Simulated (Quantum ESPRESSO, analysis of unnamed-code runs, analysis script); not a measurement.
# Y_Al in Al2O3 (R-3c): levels at two cutoffs (Quantum ESPRESSO)

Aim: the levels and formation energies of Y_Al in Al2O3 (R-3c), first at a low plane-wave cutoff, which gives cheap structures, then at a higher one. The model is a cell of 80 host atoms with 1 Al taken out and 1 Y put in.

Method: two cutoffs on one cell, in Quantum ESPRESSO 7.5.

## 1. Set-up

The cell holds 80 atoms: 31 Al, 1 Y and 48 O. Its edges and angles: a = 10.292 Å, b = 10.292 Å, c = 10.292 Å, α = 55.4°, β = 55.4°, γ = 55.4°. It derives from Al2O3 (space group R-3c). Nearest the centre at fractional (0.426, 0.426, 0.426): Y2 at 0.00 Å, O49 at 1.86 Å, O20 at 1.86 Å, O26 at 1.86 Å, O25 at 1.98 Å, O18 at 1.98 Å, O47 at 1.98 Å, Al1 at 2.66 Å.

Coordinates:

```
CELL_PARAMETERS angstrom
4.77998 2.75972 8.68628
-4.77998 2.75972 8.68628
0.00000 -5.51945 8.68628
ATOMIC_POSITIONS crystal
Al 0.32393 0.32393 0.32393
Y 0.42607 0.42607 0.42607
Al 0.07393 0.07393 0.07393
Al 0.17607 0.17607 0.17607
O 0.22218 0.02782 0.37500
O 0.47218 0.12500 0.27782
O 0.02782 0.37500 0.22218
O 0.37500 0.22218 0.02782
O 0.12500 0.27782 0.47218
O 0.27782 0.47218 0.12500
Al 0.32393 0.32393 0.82393
Al 0.42607 0.42607 0.92607
Al 0.07393 0.07393 0.57393
Al 0.17607 0.17607 0.67607
O 0.22218 0.02782 0.87500
O 0.47218 0.12500 0.77782
O 0.02782 0.37500 0.72218
O 0.37500 0.22218 0.52782
O 0.12500 0.27782 0.97218
O 0.27782 0.47218 0.62500
Al 0.32393 0.82393 0.32393
Al 0.42607 0.92607 0.42607
Al 0.07393 0.57393 0.07393
Al 0.17607 0.67607 0.17607
O 0.22218 0.52782 0.37500
O 0.47218 0.62500 0.27782
O 0.02782 0.87500 0.22218
O 0.37500 0.72218 0.02782
O 0.12500 0.77782 0.47218
O 0.27782 0.97218 0.12500
Al 0.32393 0.82393 0.82393
Al 0.42607 0.92607 0.92607
Al 0.07393 0.57393 0.57393
Al 0.17607 0.67607 0.67607
O 0.22218 0.52782 0.87500
O 0.47218 0.62500 0.77782
O 0.02782 0.87500 0.72218
O 0.37500 0.72218 0.52782
O 0.12500 0.77782 0.97218
O 0.27782 0.97218 0.62500
Al 0.82393 0.32393 0.32393
Al 0.92607 0.42607 0.42607
Al 0.57393 0.07393 0.07393
Al 0.67607 0.17607 0.17607
O 0.72218 0.02782 0.37500
O 0.97218 0.12500 0.27782
O 0.52782 0.37500 0.22218
O 0.87500 0.22218 0.02782
O 0.62500 0.27782 0.47218
O 0.77782 0.47218 0.12500
Al 0.82393 0.32393 0.82393
Al 0.92607 0.42607 0.92607
Al 0.57393 0.07393 0.57393
Al 0.67607 0.17607 0.67607
O 0.72218 0.02782 0.87500
O 0.97218 0.12500 0.77782
O 0.52782 0.37500 0.72218
O 0.87500 0.22218 0.52782
O 0.62500 0.27782 0.97218
O 0.77782 0.47218 0.62500
Al 0.82393 0.82393 0.32393
Al 0.92607 0.92607 0.42607
Al 0.57393 0.57393 0.07393
Al 0.67607 0.67607 0.17607
O 0.72218 0.52782 0.37500
O 0.97218 0.62500 0.27782
O 0.52782 0.87500 0.22218
O 0.87500 0.72218 0.02782
O 0.62500 0.77782 0.47218
O 0.77782 0.97218 0.12500
Al 0.82393 0.82393 0.82393
Al 0.92607 0.92607 0.92607
Al 0.57393 0.57393 0.57393
Al 0.67607 0.67607 0.67607
O 0.72218 0.52782 0.87500
O 0.97218 0.62500 0.77782
O 0.52782 0.87500 0.72218
O 0.87500 0.72218 0.52782
O 0.62500 0.77782 0.97218
O 0.77782 0.97218 0.62500
```

Screening for the image-charge correction: ε∞ = (3.30, 3.30, 3.26) along x, y and z, ε0 = (9.71, 9.71, 11.85) along x, y and z, from a response run on this crystal (DFPT, PBEsol, ph.x of Quantum ESPRESSO) at that run's own cell.

The cell's shortest repeat is 9.6 Å.

## 2. The charge states at 27 Ry

Each charge needs its own total energy at its own relaxed structure. The first state starts from small random displacements of the atoms near the defect, and the others from the structure of a charge already relaxed. A uniform background keeps charged cells neutral.

Method: Quantum ESPRESSO plane-wave DFT, PBEsol, GBRV 1.5 PBEsol potentials. One state in full; the table below says how the others differ.

pw.in reads:

```
&CONTROL
  calculation = 'relax'
  prefix = 'pwscf'
  outdir = './tmp'
  pseudo_dir = './pseudo'
  tprnfor = .true.
  disk_io = 'low'
  nstep = 70
  forc_conv_thr = 0.0019
  etot_conv_thr = 0.0001
/
&SYSTEM
  ibrav = 0
  nat = 80
  ntyp = 3
  ecutwfc = 27
  ecutrho = 216
  nbnd = 201
  occupations = 'fixed'
  nspin = 2
  starting_magnetization(1) = 0.1667
  starting_magnetization(2) = 0.0455
  starting_magnetization(3) = 0.0833
  tot_magnetization = 1
  tot_charge = -1
  nosym = .true.
/
&ELECTRONS
  conv_thr = 8d-08
  electron_maxstep = 100
  mixing_beta = 0.3
/
&IONS
  ion_dynamics = 'bfgs'
/
ATOMIC_SPECIES
Al    26.9815 al_pbesol_v1.uspp.F.UPF
Y     88.9058 y_pbesol_v1.4.uspp.F.UPF
O     15.9990 o_pbesol_v1.2.uspp.F.UPF
CELL_PARAMETERS angstrom
   4.7799813494    2.7597235716    8.6862846280
  -4.7799813494    2.7597235716    8.6862846280
   0.0000000000   -5.5194471434    8.6862846280
ATOMIC_POSITIONS crystal
Al     0.3256552861    0.3257354795    0.3257191149
Y      0.4380417015    0.4382190794    0.4382280894
[... 15 atom lines left out ...]
O      0.3789302204    0.2098641740    0.5295493669
[... 1 atom line left out ...]
O      0.2457715512    0.4721534127    0.6599844227
[... 4 atom lines left out ...]
O      0.2097587546    0.5295296937    0.3790714184
O      0.4720103757    0.6599593215    0.2460581933
[... 6 atom lines left out ...]
Al     0.0648385308    0.5741555288    0.5793113061
[... 13 atom lines left out ...]
O      0.5294370490    0.3790137355    0.2099313765
[... 1 atom line left out ...]
O      0.6597312480    0.2459641476    0.4722973895
O      0.7742097594    0.4723206437    0.1275990566
[... 2 atom lines left out ...]
Al     0.5791714928    0.0649846342    0.5741878675
[... 9 atom lines left out ...]
Al     0.5740082162    0.5793267318    0.0650235757
[... 16 atom lines left out ...]
O      0.7826135932    0.9623887857    0.6279708601
K_POINTS crystal
1
0.25 0.25 0.25 1.0
```

pp_potential.in reads:

```
&INPUTPP
  prefix = 'pwscf'
  outdir = './tmp'
  filplot = 'potential.dat'
  plot_num = 11
/
&PLOT
  nfile = 1
  filepp(1) = 'potential.dat'
  iflag = 3
  output_format = 6
  fileout = 'potential.cube'
/
```

On the command line:

```sh
$ OMP_NUM_THREADS=1 mpirun -n 4 pw.x -in pw.in > pw.out
$ OMP_NUM_THREADS=1 mpirun -n 4 pp.x -in pp_potential.in > pp_potential.out
```

Output:

```text
[shortened: banners, details of potentials and solvers, and blank lines are left out]
     Message from routine setup:
     the system is metallic, specify occupations
     one sub-group per band group will be used
     scalapack distributed-memory algorithm (size of sub-group:  2*  2 procs)
     bravais-lattice index     =            0
     lattice parameter (alat)  =      19.4482  a.u.
     unit-cell volume          =    4639.5269 (a.u.)^3
     number of atoms/cell      =           80
     number of atomic types    =            3
     number of electrons       =       393.00 (up: 197.00, down: 196.00)
     number of Kohn-Sham states=          201
     kinetic-energy cutoff     =      27.0000  Ry
     charge density cutoff     =     216.0000  Ry
     scf convergence threshold =      8.0E-08
     mixing beta               =       0.3000
     number of iterations used =            8  plain     mixing
     energy convergence thresh.=      1.0E-04
[...]
Self-consistent Calculation
[...]
k = 0.0000 0.0000 0.2962 ( 10941 PWs)   bands (ev):
   -30.7694 -12.2896 -12.2890 -11.7491 -11.3487 -10.8125 -10.4210 -10.3839
[...]
k = 0.0000 0.0000 0.2962 ( 10941 PWs)   bands (ev):
   -30.7583 -12.2802 -12.2796 -11.7251 -11.3326 -10.7969 -10.4068 -10.3689
[...]
highest occupied, lowest unoccupied level (ev):    14.0051   14.0625
!    total energy              =   -1854.83176991 Ry
[...]
convergence has been achieved in   7 iterations
     Forces acting on atoms (cartesian axes, Ry/au):
     atom    1 type  1   force =    -0.00007571   -0.00003659    0.00070689
[...]
Total force =     0.004450     Total SCF correction =     0.000034
[...]
bfgs converged in   4 scf cycles and   3 bfgs steps
[...]
End of BFGS Geometry Optimization
     Final energy             =   -1854.8317699105 Ry
[...]
ATOMIC_POSITIONS (crystal)
Al               0.3257078617        0.3257841608        0.3258182454
[...]
JOB DONE.
[key lines of the parts left out:]
total magnetization       =     1.00 Bohr mag/cell
```

It took 5.9 min on 4 MPI ranks of Arm Neoverse V1, shared host; peak memory 1.5 GiB; 23 min of CPU time.

The runs, on 4 MPI ranks of Arm Neoverse V1, shared host:

```tsv
charge	moment held (μB)	k-points	occupations	outcome	force calls	largest force component (eV/Å)	time
0	no spin	one point at (¼, ¼, ¼)	fixed	converged	14	0.027	9.7 min
−1	1	one point at (¼, ¼, ¼)	fixed	converged	4	0.024	5.9 min
+1	1	one point at (¼, ¼, ¼)	fixed	converged	6	0.022	12 min
```

## 3. The charge states at 40 Ry

Each charge needs its own total energy at its own relaxed structure. These runs start from structures relaxed at a lower cutoff in the same cell. A uniform background keeps charged cells neutral.

Method: Quantum ESPRESSO plane-wave DFT, PBEsol, GBRV 1.5 PBEsol potentials. One state in full; the table below says how the others differ.

pw.in reads:

```
&CONTROL
  calculation = 'relax'
  prefix = 'pwscf'
  outdir = './tmp'
  pseudo_dir = './pseudo'
  tprnfor = .true.
  disk_io = 'low'
  nstep = 70
  forc_conv_thr = 0.00097
  etot_conv_thr = 0.0001
/
&SYSTEM
  ibrav = 0
  nat = 80
  ntyp = 3
  ecutwfc = 40
  ecutrho = 324
  nbnd = 201
  occupations = 'fixed'
  nspin = 2
  starting_magnetization(1) = 0.1667
  starting_magnetization(2) = 0.0455
  starting_magnetization(3) = 0.0833
  tot_magnetization = 1
  tot_charge = -1
  nosym = .true.
/
&ELECTRONS
  conv_thr = 8d-08
  electron_maxstep = 100
  mixing_beta = 0.3
/
&IONS
  ion_dynamics = 'bfgs'
/
ATOMIC_SPECIES
Al    26.9815 al_pbesol_v1.uspp.F.UPF
Y     88.9058 y_pbesol_v1.4.uspp.F.UPF
O     15.9990 o_pbesol_v1.2.uspp.F.UPF
CELL_PARAMETERS angstrom
   4.7799813494    2.7597235716    8.6862846280
  -4.7799813494    2.7597235716    8.6862846280
   0.0000000000   -5.5194471434    8.6862846280
ATOMIC_POSITIONS crystal
Al     0.3257078617    0.3257841608    0.3258182454
Y      0.4382997247    0.4384345421    0.4384678752
[... 15 atom lines left out ...]
O      0.3788170793    0.2100778406    0.5296713658
[... 1 atom line left out ...]
O      0.2453530691    0.4719744926    0.6600841876
[... 4 atom lines left out ...]
O      0.2099727918    0.5296174514    0.3789721314
O      0.4718743056    0.6600598848    0.2455652446
[... 6 atom lines left out ...]
Al     0.0646551603    0.5741620602    0.5792201817
[... 13 atom lines left out ...]
O      0.5295420948    0.3789166397    0.2101412522
[... 1 atom line left out ...]
O      0.6598985399    0.2454870360    0.4720920202
O      0.7740318512    0.4725174039    0.1274366353
[... 2 atom lines left out ...]
Al     0.5790352720    0.0647818353    0.5742580270
[... 9 atom lines left out ...]
Al     0.5740726760    0.5791588689    0.0648627532
[... 16 atom lines left out ...]
O      0.7825487244    0.9623988171    0.6280248276
K_POINTS crystal
1
0.25 0.25 0.25 1.0
```

pp_potential.in is that of step 2.

Output:

```text
[shortened: banners, details of potentials and solvers, and blank lines are left out]
[banner, memory and clock lines left out]
     Message from routine setup:
     the system is metallic, specify occupations
     one sub-group per band group will be used
     bravais-lattice index     =            0
     lattice parameter (alat)  =      19.4482  a.u.
     unit-cell volume          =    4639.5269 (a.u.)^3
     number of atoms/cell      =           80
     number of atomic types    =            3
     number of electrons       =       393.00 (up: 197.00, down: 196.00)
     number of Kohn-Sham states=          201
     kinetic-energy cutoff     =      40.0000  Ry
     charge density cutoff     =     324.0000  Ry
     scf convergence threshold =      8.0E-08
     mixing beta               =       0.3000
     number of iterations used =            8  plain     mixing
     energy convergence thresh.=      1.0E-04
     force convergence thresh. =      9.7E-04
[...]
Self-consistent Calculation
[...]
k = 0.0000 0.0000 0.2962 ( 19818 PWs)   bands (ev):
   -30.7653 -12.2735 -12.2730 -11.7340 -11.3046 -10.7657 -10.3708 -10.3330
[...]
k = 0.0000 0.0000 0.2962 ( 19818 PWs)   bands (ev):
   -30.7533 -12.2636 -12.2631 -11.7083 -11.2884 -10.7501 -10.3566 -10.3180
[...]
highest occupied, lowest unoccupied level (ev):    14.0428   14.1008
!    total energy              =   -1856.14626545 Ry
[...]
convergence has been achieved in   7 iterations
     Forces acting on atoms (cartesian axes, Ry/au):
     atom    1 type  1   force =    -0.00001658   -0.00004018    0.00052556
[...]
Total force =     0.002852     Total SCF correction =     0.000053
[...]
bfgs converged in   3 scf cycles and   2 bfgs steps
[...]
End of BFGS Geometry Optimization
     Final energy             =   -1856.1462654546 Ry
[...]
ATOMIC_POSITIONS (crystal)
Al               0.3257480603        0.3258449828        0.3258807846
[key lines of the parts left out:]
total magnetization       =     1.00 Bohr mag/cell
```

Wall time 7.5 min (4 MPI ranks); peak memory 2.7 GiB; 30 min of CPU time.

The runs, on 4 MPI ranks of Arm Neoverse V1, shared host:

```tsv
charge	moment held (μB)	k-points	occupations	outcome	force calls	largest force component (eV/Å)	time
0	no spin	one point at (¼, ¼, ¼)	fixed	converged	3	0.015	3.7 min
−1	1	one point at (¼, ¼, ¼)	fixed	converged	3	0.018	7.5 min
+1	1	one point at (¼, ¼, ¼)	fixed	converged	3	0.019	9.1 min
```

## 4. Corrections

A charged cell interacts with its periodic copies and the background. The energy of a point charge, screened by the host's static dielectric constant, removes the leading part. The potential at far atoms (Gaussian weight of 0.7 Å), less the host's and less the model's, gives a shift, which enters times the charge. Each cutoff has its own host run, band edges and elemental references.

The cutoff of 27 Ry, by state, in eV:

```tsv
charge	moment (μB)	energy over the host, electrons at the valence top	point-charge term	shift at far sites	its spread	correction
0	0	-1169.12	0.000	0.213	0.083	0.000
−1	1	-1162.55	0.227	0.298	0.084	-0.071
+1	1	-1169.61	0.227	0.158	0.091	0.385
```

The cutoff of 40 Ry, by state, in eV:

```tsv
charge	moment (μB)	energy over the host, electrons at the valence top	point-charge term	shift at far sites	its spread	correction
0	0	-1169.13	0.000	0.215	0.083	0.000
−1	1	-1162.52	0.227	0.299	0.083	-0.072
+1	1	-1169.62	0.227	0.158	0.092	0.385
```

## 5. Side by side

Gap and levels in eV, each from its own valence top; in brackets without the correction:

```tsv
cutoff	gap	(+1/0)	(0/−1)
27 Ry	5.941	0.099 (0.484)	6.502 (6.573)
40 Ry	5.988	0.098 (0.483)	6.543 (6.615)
```

Formation energies in eV, Fermi level at the valence top, the exchanged atoms taken from or given to their elements:

```tsv
charge	27 Ry	40 Ry	difference
+1	0.730	0.736	0.006
0	0.829	0.835	0.006
−1	7.330	7.377	0.047
```

## 6. Summary of results

```
difference in the gap                    : 0.047 eV
largest difference in a level            : 0.041 eV
largest difference in a formation energy : 0.047 eV
```

**Reading.** The corrected levels differ by at most 0.041 eV, at (0/−1), the gaps by 0.047 eV and the formation energies by 0.047 eV. The cutoff of 27 Ry gives (+1/0) at 0.10 eV from the valence top, in doubt (see the remarks), in a gap of 5.94 eV (charges −1 to +1 were run). The cutoff of 40 Ry gives (+1/0) at 0.10 eV from the valence top, in doubt (see the remarks), in a gap of 5.99 eV (charges −1 to +1 were run). From the first structures the second relaxations gained at most 0.002 eV. The remarks that follow take the numbers of the cutoff of 40 Ry. Of the steps between neighbouring charges, (0/−1) (6.54 eV) lies outside the gap. Where such a step puts a carrier into a host band, it costs more at these k-points than at the band edge (no band-filling term is applied), and its value means little; where the carrier stays bound, the too small gap or a large relaxation puts the step outside. (+1/0) lies within 0.15 eV of a band edge, inside the error of the method. At charge −1 the farther half of the atoms holds 51 % of the site moments, so the unpaired carrier is spread over the cell. At charge −1 the highest filled level, taken at these k-points, reaches the height of the host's conduction bottom or passes it, so a bound state there is at best a resonance with the band. Under O-rich conditions the lowest formation energy of the charges run is negative for Fermi levels from 0.00 to 5.99 eV. The foreign element is taken from its own standard phase; compounds that it forms with the host's elements would lower its chemical potential, for oxides and fluorides by several eV, and raise these energies as much. Where the chemical potentials rest on the O2 molecule, as in the limit rich in that element, it is taken at 0 K, with no correction of the binding and no zero-point energy. Core time for the states listed: 1.8 h with the cutoff of 27 Ry, the first from displaced ideal sites and the others chained to it, 81 min with the cutoff of 40 Ry from relaxed ones, on shared hosts. Two cutoffs alone don't show that the higher one is converged. Keep in mind: one k-point off the zone centre stands for the whole zone; PBEsol makes the gap too small and tends to spread out bound carriers.

[Logs are printed without paths, hosts, clocks, repeated set-up lines and the standing remarks that a program may print on its own settings, such as how far it seeks lower states.]

[Hosts, paths, dates, database ids (printed as entryN), source tags and the programs' standing remarks are cut or masked in the printed files.]

[Where a table of states has a column of steps, it counts the stored structures, which are thinned; the runs took as many ionic steps or more.]

[For some hosts the program warned that the k-mesh of the response run may be too coarse for force constants and the static dielectric constant; such warnings are not shown here.]
